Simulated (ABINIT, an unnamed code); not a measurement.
# CsCdF3 (Pm-3m): G0W0 with ABINIT, start to end, part 2 of 3

Aim: the G0W0 gap of CsCdF3 (Pm-3m) on LDA, step by step.

ABINIT 10.8.3; LDA and many-body steps on it, plane waves. Known limits of the many-body steps: not at the basis limit; d shell near the gap, gap tends to lie low; no spin-orbit coupling; coarse k mesh.

So far. Step 2 (Ground state): The gap is indirect, with the least direct gap 1.09 eV higher.

## Step 3: Bands along the symmetry lines

Level of this step: DFT, LDA, plane waves, norm-conserving pseudopotentials (ABINIT).

The cheap functional maps the bands first; the places of the edges decide which points the dearer methods must see.

run.abi

```
acell 3*1.0 Angstrom
rprim 
  4.486810680000 0.000000000000 0.000000000000
  0.000000000000 4.486810680000 0.000000000000
  0.000000000000 0.000000000000 4.486810680000
ntypat 3
znucl 55 48 9
natom 5
typat 1 2 3 3 3
xred 
  0.000000000000 0.000000000000 0.000000000000
  0.500000000000 0.500000000000 0.500000000000
  0.000000000000 0.500000000000 0.500000000000
  0.500000000000 0.000000000000 0.500000000000
  0.500000000000 0.500000000000 0.000000000000
pp_dirpath "pseudos"
pseudos "Cs.upf, Cd.upf, F.upf"
ecut 47
iscf -2
irdden 1
kptopt 0
nkpt 50
kpt 
  0.00000000 0.00000000 0.00000000
  0.00000000 0.06250000 0.00000000
  0.00000000 0.12500000 0.00000000
  0.00000000 0.18750000 0.00000000
  0.00000000 0.25000000 0.00000000
  0.00000000 0.31250000 0.00000000
  0.00000000 0.37500000 0.00000000
  0.00000000 0.43750000 0.00000000
  0.00000000 0.50000000 0.00000000
  0.06250000 0.50000000 0.00000000
  0.12500000 0.50000000 0.00000000
  0.18750000 0.50000000 0.00000000
  0.25000000 0.50000000 0.00000000
  0.31250000 0.50000000 0.00000000
  0.37500000 0.50000000 0.00000000
  0.43750000 0.50000000 0.00000000
  0.50000000 0.50000000 0.00000000
  0.43750000 0.43750000 0.00000000
  0.37500000 0.37500000 0.00000000
  0.31250000 0.31250000 0.00000000
  0.25000000 0.25000000 0.00000000
  0.18750000 0.18750000 0.00000000
  0.12500000 0.12500000 0.00000000
  0.06250000 0.06250000 0.00000000
  0.00000000 0.00000000 0.00000000
  0.06250000 0.06250000 0.06250000
  0.12500000 0.12500000 0.12500000
  0.18750000 0.18750000 0.18750000
  0.25000000 0.25000000 0.25000000
  0.31250000 0.31250000 0.31250000
  0.37500000 0.37500000 0.37500000
  0.43750000 0.43750000 0.43750000
  0.50000000 0.50000000 0.50000000
  0.43750000 0.50000000 0.43750000
  0.37500000 0.50000000 0.37500000
  0.31250000 0.50000000 0.31250000
  0.25000000 0.50000000 0.25000000
  0.18750000 0.50000000 0.18750000
  0.12500000 0.50000000 0.12500000
  0.06250000 0.50000000 0.06250000
  0.00000000 0.50000000 0.00000000
  0.50000000 0.50000000 0.50000000
  0.50000000 0.50000000 0.43750000
  0.50000000 0.50000000 0.37500000
  0.50000000 0.50000000 0.31250000
  0.50000000 0.50000000 0.25000000
  0.50000000 0.50000000 0.18750000
  0.50000000 0.50000000 0.12500000
  0.50000000 0.50000000 0.06250000
  0.50000000 0.50000000 0.00000000
istwfk *1
nband 32
nbdbuf 2
tolwfr 1e-08
nstep 40
prtwf 0
prtvol 0
indata_prefix "in"
outdata_prefix "out"
tmpdata_prefix "tmp"
```

Launch:

```sh
$ OMP_NUM_THREADS=1 mpirun -n 4 abinit run.abi > log
```

Numbers of over 12 decimals in the logs are rounded to 6 here.

The log of the run:

```text
.Version 10.8.3 of ABINIT. v10.8.2 released Aug 2026.

 Symmetries : space group Pm -3 m (#221); Bravais cP (primitive cubic)
[... echo of the input left out ...]
== DATASET  1 ==================================================================
-   mpi_nproc: 4, omp_nthreads: 1 (-1 if OMP is not activated)

--- !DatasetInfo
iteration_state: {dtset: 1, }
dimensions: {natom: 5, nkpt: 50, mband: 32, nsppol: 1, nspinor: 1, nspden: 1, mpw: 9448, }
cutoff_energies: {ecut:  47.0, pawecutdg:  -1.0, }
electrons: {nelect:   5.00000000E+01, charge:   0.00000000E+00, occopt:   1.00000000E+00, tsmear:   1.00000000E-02, }

 Real(R)+Recip(G) space primitive vectors, cartesian coordinates (Bohr,Bohr^-1):
 R(1)=  8.4788434  0.0000000  0.0000000  G(1)=  0.1179406  0.0000000  0.0000000
 R(2)=  0.0000000  8.4788434  0.0000000  G(2)=  0.0000000  0.1179406  0.0000000
 R(3)=  0.0000000  0.0000000  8.4788434  G(3)=  0.0000000  0.0000000  0.1179406
 Unit cell volume ucvol=  6.0955070E+02 bohr^3
 Angles (23,13,12)=  9.00000000E+01  9.00000000E+01  9.00000000E+01 degrees

 getcut: wavevector=  0.0000  0.0000  0.0000  ngfft=  54  54  54
         ecut(hartree)=     47.000   => boxcut(ratio)=   2.06368

--- Pseudopotential description ------------------------------------------------
- Cs Generated using ONCVPSP code by D. R. Hamann
- 55.00000   9.00000  201201                  znucl, zion, pspdat
12 -1012 3 -1 2328                            pspcod,pspxc,lmax,lloc,mmax
     nproj     2     2     2     2
  pspatm : epsatm=   21.68725381
         --- l  ekb(1:nproj) -->
             0    6.247599    0.778427
             1    6.343167    0.797067
             2    3.778962    0.917083
[...]
pspatm: atomic psp has been read  and splines computed

- Cd Generated using ONCVPSP code by D. R. Hamann
- 48.00000  20.00000  180309                  znucl, zion, pspdat
12 -1012 2 -1 1336                            pspcod,pspxc,lmax,lloc,mmax
     nproj     2     2     2     0
  pspatm : epsatm=   23.37058476
         --- l  ekb(1:nproj) -->
[...]
pspatm: atomic psp has been read  and splines computed

- F Generated using ONCVPSP code by D. R. Hamann
-  9.00000   7.00000  201202                  znucl, zion, pspdat
12 -1012 2 -1 824                             pspcod,pspxc,lmax,lloc,mmax
     nproj     2     2     1     0
  pspatm : epsatm=    4.94580260
         --- l  ekb(1:nproj) -->
[...]
2   -2.364936
 pspatm: atomic psp has been read  and splines computed

--------------------------------------------------------------------------------

================================================================================
 prteigrs : about to open file out_EIG
 Non-SCF case, kpt    1 (  0.00000  0.00000  0.00000), residuals and eigenvalues=
  2.64E-09  3.05E-09  6.15E-09  5.30E-09  3.66E-09  3.13E-09  5.78E-09  1.42E-09
[...]
Non-SCF case, kpt   49 (  0.50000  0.50000  0.06250), residuals and eigenvalues=
[...]
4.5634E-01  4.5634E-01
 Non-SCF case, kpt   50 (  0.50000  0.50000  0.00000), residuals and eigenvalues=
[...]
3.4628E-03  1.4625E-02  1.4625E-02  2.0048E-02  2.0048E-02  2.6409E-02
  6.5187E-02  2.9646E-01  3.9238E-01  4.1170E-01  4.1170E-01  4.4675E-01
  4.4676E-01  4.5912E-01

--- !ResultsGS
iteration_state: {dtset: 1, }
comment   : Summary of ground state results
lattice_vectors:
- [  8.4788434,   0.0000000,   0.0000000, ]
- [  0.0000000,   8.4788434,   0.0000000, ]
- [  0.0000000,   0.0000000,   8.4788434, ]
lattice_lengths: [   8.47884,    8.47884,    8.47884, ]
lattice_angles: [ 90.000,  90.000,  90.000, ] # degrees, (23, 13, 12)
lattice_volume:   6.0955070E+02
convergence: {deltae:  0.000E+00, res2:  0.000E+00, residm:  9.995E-09, diffor:  0.000E+00, }
etotal    :  -2.72649421E+02
entropy   :   0.00000000E+00
fermie    :   6.52494499E-02
cartesian_stress_tensor: null
pressure_GPa: null
xred      :
- [  0.0000E+00,   0.0000E+00,   0.0000E+00, Cs]
- [  5.0000E-01,   5.0000E-01,   5.0000E-01, Cd]
- [  0.0000E+00,   5.0000E-01,   5.0000E-01,  F]
- [  5.0000E-01,   0.0000E+00,   5.0000E-01,  F]
- [  5.0000E-01,   5.0000E-01,   0.0000E+00,  F]
cartesian_forces: null
force_length_stats: {min: null, max: null, mean: null, }

 Integrated electronic density in atomic spheres:
 ------------------------------------------------
 Atom  Sphere_radius  Integrated_density
[...]
================================================================================

 ----iterations are completed or convergence reached----

 Mean square residual over all n,k,spin=   64.857E-10; max=  99.955E-10
 reduced coordinates (array xred) for    5 atoms
[...]
0.500000000000      0.000000000000      0.500000000000
       0.500000000000      0.500000000000      0.000000000000

 cartesian coordinates (angstrom) at end:
    1      0.000000     0.000000     0.000000
    2      2.243405     2.243405     2.243405
    3      0.000000     2.243405     2.243405
    4      2.243405     0.000000     2.243405
    5      2.243405     2.243405     0.000000
 length scales=  1.889726125908  1.889726125908  1.889726125908 bohr
              =  1.000000000000  1.000000000000  1.000000000000 angstroms
 prteigrs : about to open file out_EIG
 Eigenvalues (hartree) for nkpt=  50  k points:
 kpt#   1, nband= 32, wtk=  1.00000, kpt=  0.0000  0.0000  0.0000 (reduced coord)
[...]
kpt#   2, nband= 32, wtk=  1.00000, kpt=  0.0000  0.0625  0.0000 (reduced coord)
[...]
kpt#   3, nband= 32, wtk=  1.00000, kpt=  0.0000  0.1250  0.0000 (reduced coord)
[...]
kpt#  49, nband= 32, wtk=  1.00000, kpt=  0.5000  0.5000  0.0625 (reduced coord)
[...]
kpt#  50, nband= 32, wtk=  1.00000, kpt=  0.5000  0.5000  0.0000 (reduced coord)
[...]
-0.04215   -0.03502    0.00346    0.01462    0.01462    0.02005    0.02005    0.02641
   0.06519    0.29646    0.39238    0.41170    0.41170    0.44675    0.44676    0.45912

== END DATASET(S) ==============================================================
================================================================================

 -outvars: echo values of variables after computation  --------
            nband          32
             nkpt          50
          spgroup         221
 [... the other variables as echoed above ...]

 Calculation completed.
```

Hardware: 4 MPI ranks of Arm Neoverse V2, shared host.

This step gave:

* gap: 3.083 eV
* k of the valence top: 0.5, 0.5, 0.5
* k of the conduction bottom: 0, 0, 0
* least direct gap: 4.172 eV

The gap is 3.083 eV, as in the run before at this level.

Electronic bands along the path, in eV, zero at the top of the highest filled band:

| point | band 22 | band 23 | band 24 | band 25 | band 26 | band 27 | band 28 | band 29 |
| --- | --- | --- | --- | --- | --- | --- | --- | --- |
| Γ | -1.45 | -1.09 | -1.09 | -1.09 | 3.08 | 7.41 | 7.41 | 9.53 |
| halfway | -1.45 | -1.45 | -1.13 | -1.13 | 4.10 | 7.81 | 7.91 | 9.68 |
| X | -1.47 | -1.47 | -1.12 | -1.12 | 5.53 | 7.33 | 8.26 | 9.63 |
| halfway | -1.41 | -1.25 | -1.10 | -0.61 | 5.87 | 7.99 | 8.93 | 9.32 |
| M | -1.23 | -1.23 | -1.06 | 0.00 | 6.29 | 8.90 | 9.43 | 9.43 |
| halfway | -1.41 | -1.33 | -1.22 | -0.86 | 4.81 | 8.07 | 8.73 | 9.34 |
| Γ | -1.45 | -1.09 | -1.09 | -1.09 | 3.08 | 7.41 | 7.41 | 9.53 |
| halfway | -1.31 | -1.25 | -0.90 | -0.90 | 5.32 | 8.55 | 8.55 | 9.61 |
| R | -0.98 | -0.98 | 0.00 | 0.00 | 7.03 | 7.03 | 7.03 | 8.09 |
| halfway | -1.21 | -1.07 | -1.01 | -0.49 | 6.15 | 8.02 | 8.26 | 9.52 |
| X | -1.47 | -1.47 | -1.12 | -1.12 | 5.53 | 7.33 | 8.26 | 9.63 |
| jump to R | -0.98 | -0.98 | 0.00 | 0.00 | 7.03 | 7.03 | 7.03 | 8.09 |
| halfway | -1.10 | -1.05 | -0.90 | 0.00 | 6.53 | 7.85 | 7.85 | 9.13 |
| M | -1.23 | -1.23 | -1.06 | 0.00 | 6.29 | 8.90 | 9.43 | 9.43 |

## Step 4: Empty states on the mesh, 2×2×2 mesh, 75 bands

The sums over transitions need many empty states on a uniform mesh; this step solves for them.

run.abi

```
acell 3*1.0 Angstrom
rprim 
  4.486810680000 0.000000000000 0.000000000000
  0.000000000000 4.486810680000 0.000000000000
  0.000000000000 0.000000000000 4.486810680000
ntypat 3
znucl 55 48 9
natom 5
typat 1 2 3 3 3
xred 
  0.000000000000 0.000000000000 0.000000000000
  0.500000000000 0.500000000000 0.500000000000
  0.000000000000 0.500000000000 0.500000000000
  0.500000000000 0.000000000000 0.500000000000
  0.500000000000 0.500000000000 0.000000000000
pp_dirpath "pseudos"
pseudos "Cs.upf, Cd.upf, F.upf"
ecut 47
ngkpt 2 2 2
nshiftk 1
shiftk 0 0 0
kptopt 1
chksymbreak 0
iscf -2
irdden 1
istwfk *1
nband 75
nbdbuf 6
tolwfr 1e-09
nstep 60
prtvol 0
indata_prefix "in"
outdata_prefix "out"
tmpdata_prefix "tmp"
```

The log of the run:

```text
.Version 10.8.3 of ABINIT. v10.8.2 released Aug 2026.

 Symmetries : space group Pm -3 m (#221); Bravais cP (primitive cubic)
[... echo of the input left out ...]
== DATASET  1 ==================================================================
-   mpi_nproc: 4, omp_nthreads: 1 (-1 if OMP is not activated)

--- !DatasetInfo
iteration_state: {dtset: 1, }
dimensions: {natom: 5, nkpt: 4, mband: 75, nsppol: 1, nspinor: 1, nspden: 1, mpw: 9448, }
cutoff_energies: {ecut:  47.0, pawecutdg:  -1.0, }
electrons: {nelect:   5.00000000E+01, charge:   0.00000000E+00, occopt:   1.00000000E+00, tsmear:   1.00000000E-02, }

 Real(R)+Recip(G) space primitive vectors, cartesian coordinates (Bohr,Bohr^-1):
 R(1)=  8.4788434  0.0000000  0.0000000  G(1)=  0.1179406  0.0000000  0.0000000
 R(2)=  0.0000000  8.4788434  0.0000000  G(2)=  0.0000000  0.1179406  0.0000000
 R(3)=  0.0000000  0.0000000  8.4788434  G(3)=  0.0000000  0.0000000  0.1179406
 Unit cell volume ucvol=  6.0955070E+02 bohr^3
 Angles (23,13,12)=  9.00000000E+01  9.00000000E+01  9.00000000E+01 degrees

 getcut: wavevector=  0.0000  0.0000  0.0000  ngfft=  54  54  54
         ecut(hartree)=     47.000   => boxcut(ratio)=   2.06368

--- Pseudopotential description ------------------------------------------------
- Cs Generated using ONCVPSP code by D. R. Hamann
- 55.00000   9.00000  201201                  znucl, zion, pspdat
12 -1012 3 -1 2328                            pspcod,pspxc,lmax,lloc,mmax
     nproj     2     2     2     2
  pspatm : epsatm=   21.68725381
         --- l  ekb(1:nproj) -->
             0    6.247599    0.778427
             1    6.343167    0.797067
             2    3.778962    0.917083
[...]
pspatm: atomic psp has been read  and splines computed

- Cd Generated using ONCVPSP code by D. R. Hamann
- 48.00000  20.00000  180309                  znucl, zion, pspdat
12 -1012 2 -1 1336                            pspcod,pspxc,lmax,lloc,mmax
     nproj     2     2     2     0
  pspatm : epsatm=   23.37058476
         --- l  ekb(1:nproj) -->
[...]
pspatm: atomic psp has been read  and splines computed

- F Generated using ONCVPSP code by D. R. Hamann
-  9.00000   7.00000  201202                  znucl, zion, pspdat
12 -1012 2 -1 824                             pspcod,pspxc,lmax,lloc,mmax
     nproj     2     2     1     0
  pspatm : epsatm=    4.94580260
         --- l  ekb(1:nproj) -->
[...]
2   -2.364936
 pspatm: atomic psp has been read  and splines computed

--------------------------------------------------------------------------------

================================================================================
 prteigrs : about to open file out_EIG
 Non-SCF case, kpt    1 (  0.00000  0.00000  0.00000), residuals and eigenvalues=
  4.44E-10  1.00E-10  2.67E-10  4.98E-10  3.11E-10  1.49E-10  3.68E-10  5.43E-10
  1.08E-10  2.10E-10  4.11E-10  1.81E-10  8.13E-10  7.84E-10  7.66E-11  9.60E-10
  1.80E-10  2.25E-10  5.49E-10  1.74E-10  1.70E-10  3.54E-10  2.45E-10  3.19E-10
[...]
-3.5632E+00 -2.1368E+00 -2.1368E+00 -2.1368E+00 -6.7464E-01 -6.6090E-01
 -6.6090E-01 -5.9194E-01 -1.1837E-01 -1.1837E-01 -1.1837E-01 -1.1671E-01
 -1.1671E-01 -1.1671E-01 -1.0273E-01 -1.0273E-01 -3.5333E-02 -3.5333E-02
[...]
1.1319E+00  1.1319E+00  1.1319E+00  1.1962E+00  1.1962E+00  1.2627E+00
  1.2803E+00  1.2803E+00  1.2803E+00  1.2814E+00  1.2814E+00  1.2814E+00
[...]
prteigrs : prtvol=0 or 1, do not print more k-points.

--- !ResultsGS
iteration_state: {dtset: 1, }
comment   : Summary of ground state results
lattice_vectors:
- [  8.4788434,   0.0000000,   0.0000000, ]
- [  0.0000000,   8.4788434,   0.0000000, ]
- [  0.0000000,   0.0000000,   8.4788434, ]
lattice_lengths: [   8.47884,    8.47884,    8.47884, ]
lattice_angles: [ 90.000,  90.000,  90.000, ] # degrees, (23, 13, 12)
lattice_volume:   6.0955070E+02
convergence: {deltae:  0.000E+00, res2:  0.000E+00, residm:  9.979E-10, diffor:  0.000E+00, }
etotal    :  -2.72649421E+02
entropy   :   0.00000000E+00
fermie    :   6.52494499E-02
cartesian_stress_tensor: null
pressure_GPa: null
xred      :
- [  0.0000E+00,   0.0000E+00,   0.0000E+00, Cs]
- [  5.0000E-01,   5.0000E-01,   5.0000E-01, Cd]
- [  0.0000E+00,   5.0000E-01,   5.0000E-01,  F]
- [  5.0000E-01,   0.0000E+00,   5.0000E-01,  F]
- [  5.0000E-01,   5.0000E-01,   0.0000E+00,  F]
cartesian_forces: null
force_length_stats: {min: null, max: null, mean: null, }

 Integrated electronic density in atomic spheres:
 ------------------------------------------------
 Atom  Sphere_radius  Integrated_density
[...]
================================================================================

 ----iterations are completed or convergence reached----

 Mean square residual over all n,k,spin=   50.517E-11; max=  99.786E-11
 reduced coordinates (array xred) for    5 atoms
[...]
0.500000000000      0.500000000000      0.000000000000

 cartesian coordinates (angstrom) at end:
    1      0.000000     0.000000     0.000000
    2      2.243405     2.243405     2.243405
    3      0.000000     2.243405     2.243405
    4      2.243405     0.000000     2.243405
    5      2.243405     2.243405     0.000000
 length scales=  1.889726125908  1.889726125908  1.889726125908 bohr
              =  1.000000000000  1.000000000000  1.000000000000 angstroms
 prteigrs : about to open file out_EIG
 Eigenvalues (hartree) for nkpt=   4  k points:
 kpt#   1, nband= 75, wtk=  0.12500, kpt=  0.0000  0.0000  0.0000 (reduced coord)
[...]
1.07847    1.07847    1.07847    1.08453    1.13193    1.13193    1.13193    1.19620
   1.19620    1.26268    1.28027    1.28027    1.28027    1.28135    1.28135    1.28135
   1.31096    1.33337    1.33337
 prteigrs : prtvol=0 or 1, do not print more k-points.

== END DATASET(S) ==============================================================
================================================================================

 -outvars: echo values of variables after computation  --------
            nband          75
             nkpt           4
          spgroup         221
 [... the other variables as echoed above ...]

 Calculation completed.
```

This step gave:

| Quantity | Value |
| --- | --- |
| gap | 3.083 eV |
| k of the valence top | 0.5, 0.5, 0.5 |
| k of the conduction bottom | 0, 0, 0 |
| least direct gap | 4.172 eV |
| k points computed | 4 |
| lowest point of the top converged band, above the valence top | 29.98 eV |

On this mesh the gap is 3.083 eV.

## Step 5: Screening, 2×2×2 mesh, 69 bands, screening to 98 eV

The RPA dielectric matrix is built and inverted for each q.

This step: RPA screening on LDA, plane waves, norm-conserving pseudopotentials.

Changes to run.abi since step 4:

```diff
@@ -23,10 +23,11 @@
 chksymbreak 0
-iscf -2
-irdden 1
 istwfk *1
-nband 75
-nbdbuf 6
-tolwfr 1e-09
-nstep 60
-prtvol 0
+occopt 1
+irdwfk 1
+optdriver 3
+nband 69
+ecuteps 3.6
+inclvkb 2
+awtr 1
+symchi 1
 indata_prefix "in"
```

The log of the run:

```text
.Version 10.8.3 of ABINIT. v10.8.2 released Aug 2026.

 Symmetries : space group Pm -3 m (#221); Bravais cP (primitive cubic)
[... echo of the input left out ...]
== DATASET  1 ==================================================================
-   mpi_nproc: 4, omp_nthreads: 1 (-1 if OMP is not activated)

--- !DatasetInfo
iteration_state: {dtset: 1, }
dimensions: {natom: 5, nkpt: 4, mband: 69, nsppol: 1, nspinor: 1, nspden: 1, mpw: 9448, }
cutoff_energies: {ecut:  47.0, pawecutdg:  -1.0, }
electrons: {nelect:   5.00000000E+01, charge:   0.00000000E+00, occopt:   1.00000000E+00, tsmear:   1.00000000E-02, }

 SCREENING: Calculation of the susceptibility and dielectric matrices

 Based on a program developped by R.W. Godby, V. Olevano, G. Onida, and L. Reining.
 Incorporated in ABINIT by V. Olevano, G.-M. Rignanese, and M. Torrent.
.Using double precision arithmetic ; gwpc =  8

[... cell and pseudopotentials left out ...]
--------------------------------------------------------------------------------

 ==== K-mesh for the wavefunctions ====
 Number of points in the irreducible wedge :     4
[... list of points left out ...]
 Together with 48 symmetry operations and time-reversal symmetry
 yields     8 points in the full Brillouin Zone.

 ==== Q-mesh for the screening function ====
 Number of points in the irreducible wedge :     4
[... list of points left out ...]
 Together with 48 symmetry operations and time-reversal symmetry
 yields     8 points in the full Brillouin Zone.

 setmesh: FFT mesh size selected  =    36x   36x   36
          total number of points  =        46656

 vcoul_init : cutoff-mode = AUXILIARY_FUNCTION
 q-points for optical limit:   1
     1)      0.000010    0.000020    0.000030

- screening: taking advantage of time-reversal symmetry
- Maximum band index for partially occupied states nbvw = 25
- Remaining bands to be divided among processors   nbcw = 44
- Number of bands treated by each node ~11

 Number of electrons calculated from density =   50.0000; Expected =   50.0000
 average of density, n =  0.082028
 r_s =    1.4277
 omega_plasma =   27.6271 [eV]

 calculating chi0 at frequencies [eV] :
  1    0.000000E+00    0.000000E+00
  2    0.000000E+00    2.762712E+01

--------------------------------------------------------------------------------
  q-point number  1        q = ( 0.000000, 0.000000, 0.000000) [r.l.u.]
--------------------------------------------------------------------------------
[... chi0 elements left out ...]
 For q-point:  0.000010 0.000020 0.000030
  dielectric constant =   2.6755
  dielectric constant without local fields =   2.8887

  Average fulfillment of the sum rule on Im[epsilon] for q-point    1 :     27.29  [%]
[... wings left out ...]
  q-point number  2        q = ( 0.500000, 0.000000, 0.000000) [r.l.u.]
--------------------------------------------------------------------------------
[... chi0 elements left out ...]
  Average fulfillment of the sum rule on Im[epsilon] for q-point    2 :     35.21  [%]

 [... 2 further q-points ...]
```

This step gave:

```
ε∞ with local fields, on this mesh, along the program's q direction : 2.675
the same without local fields                                       : 2.889
plasma frequency                                                    : 27.63 eV
plane waves in the screening matrix                                 : 203
```

Local fields lower ε∞ by 7 %. On a Γ-centred mesh this coarse the value itself is usually too large, while a short band sum pulls it down.

[end of part 2 of 3]

[Paths, hosts, dates, memory and timing lines, banners, echoed tables and standing remarks are left out of the program output.]

[Logs are printed without paths, hosts, clocks, repeated set-up lines and the standing remarks that a program may print on its own settings, such as how far it seeks lower states.]

[Runs of the session that timed out or met a known fault of the program may be left out.]

[Hosts, paths, dates, database ids (printed as entryN), source tags and the programs' standing remarks are cut or masked in the printed files.]

[G0W0 gaps are taken among the corrected bands and points alone; a level outside them can change the order at an edge.]

[Where the unnamed code stands beside ABINIT at settings called matched, ABINIT's density can come from a denser mesh and the files from another edition; pairs whose starting gaps differed by over 0.03 eV were left out, so agreement reads better than it is.]
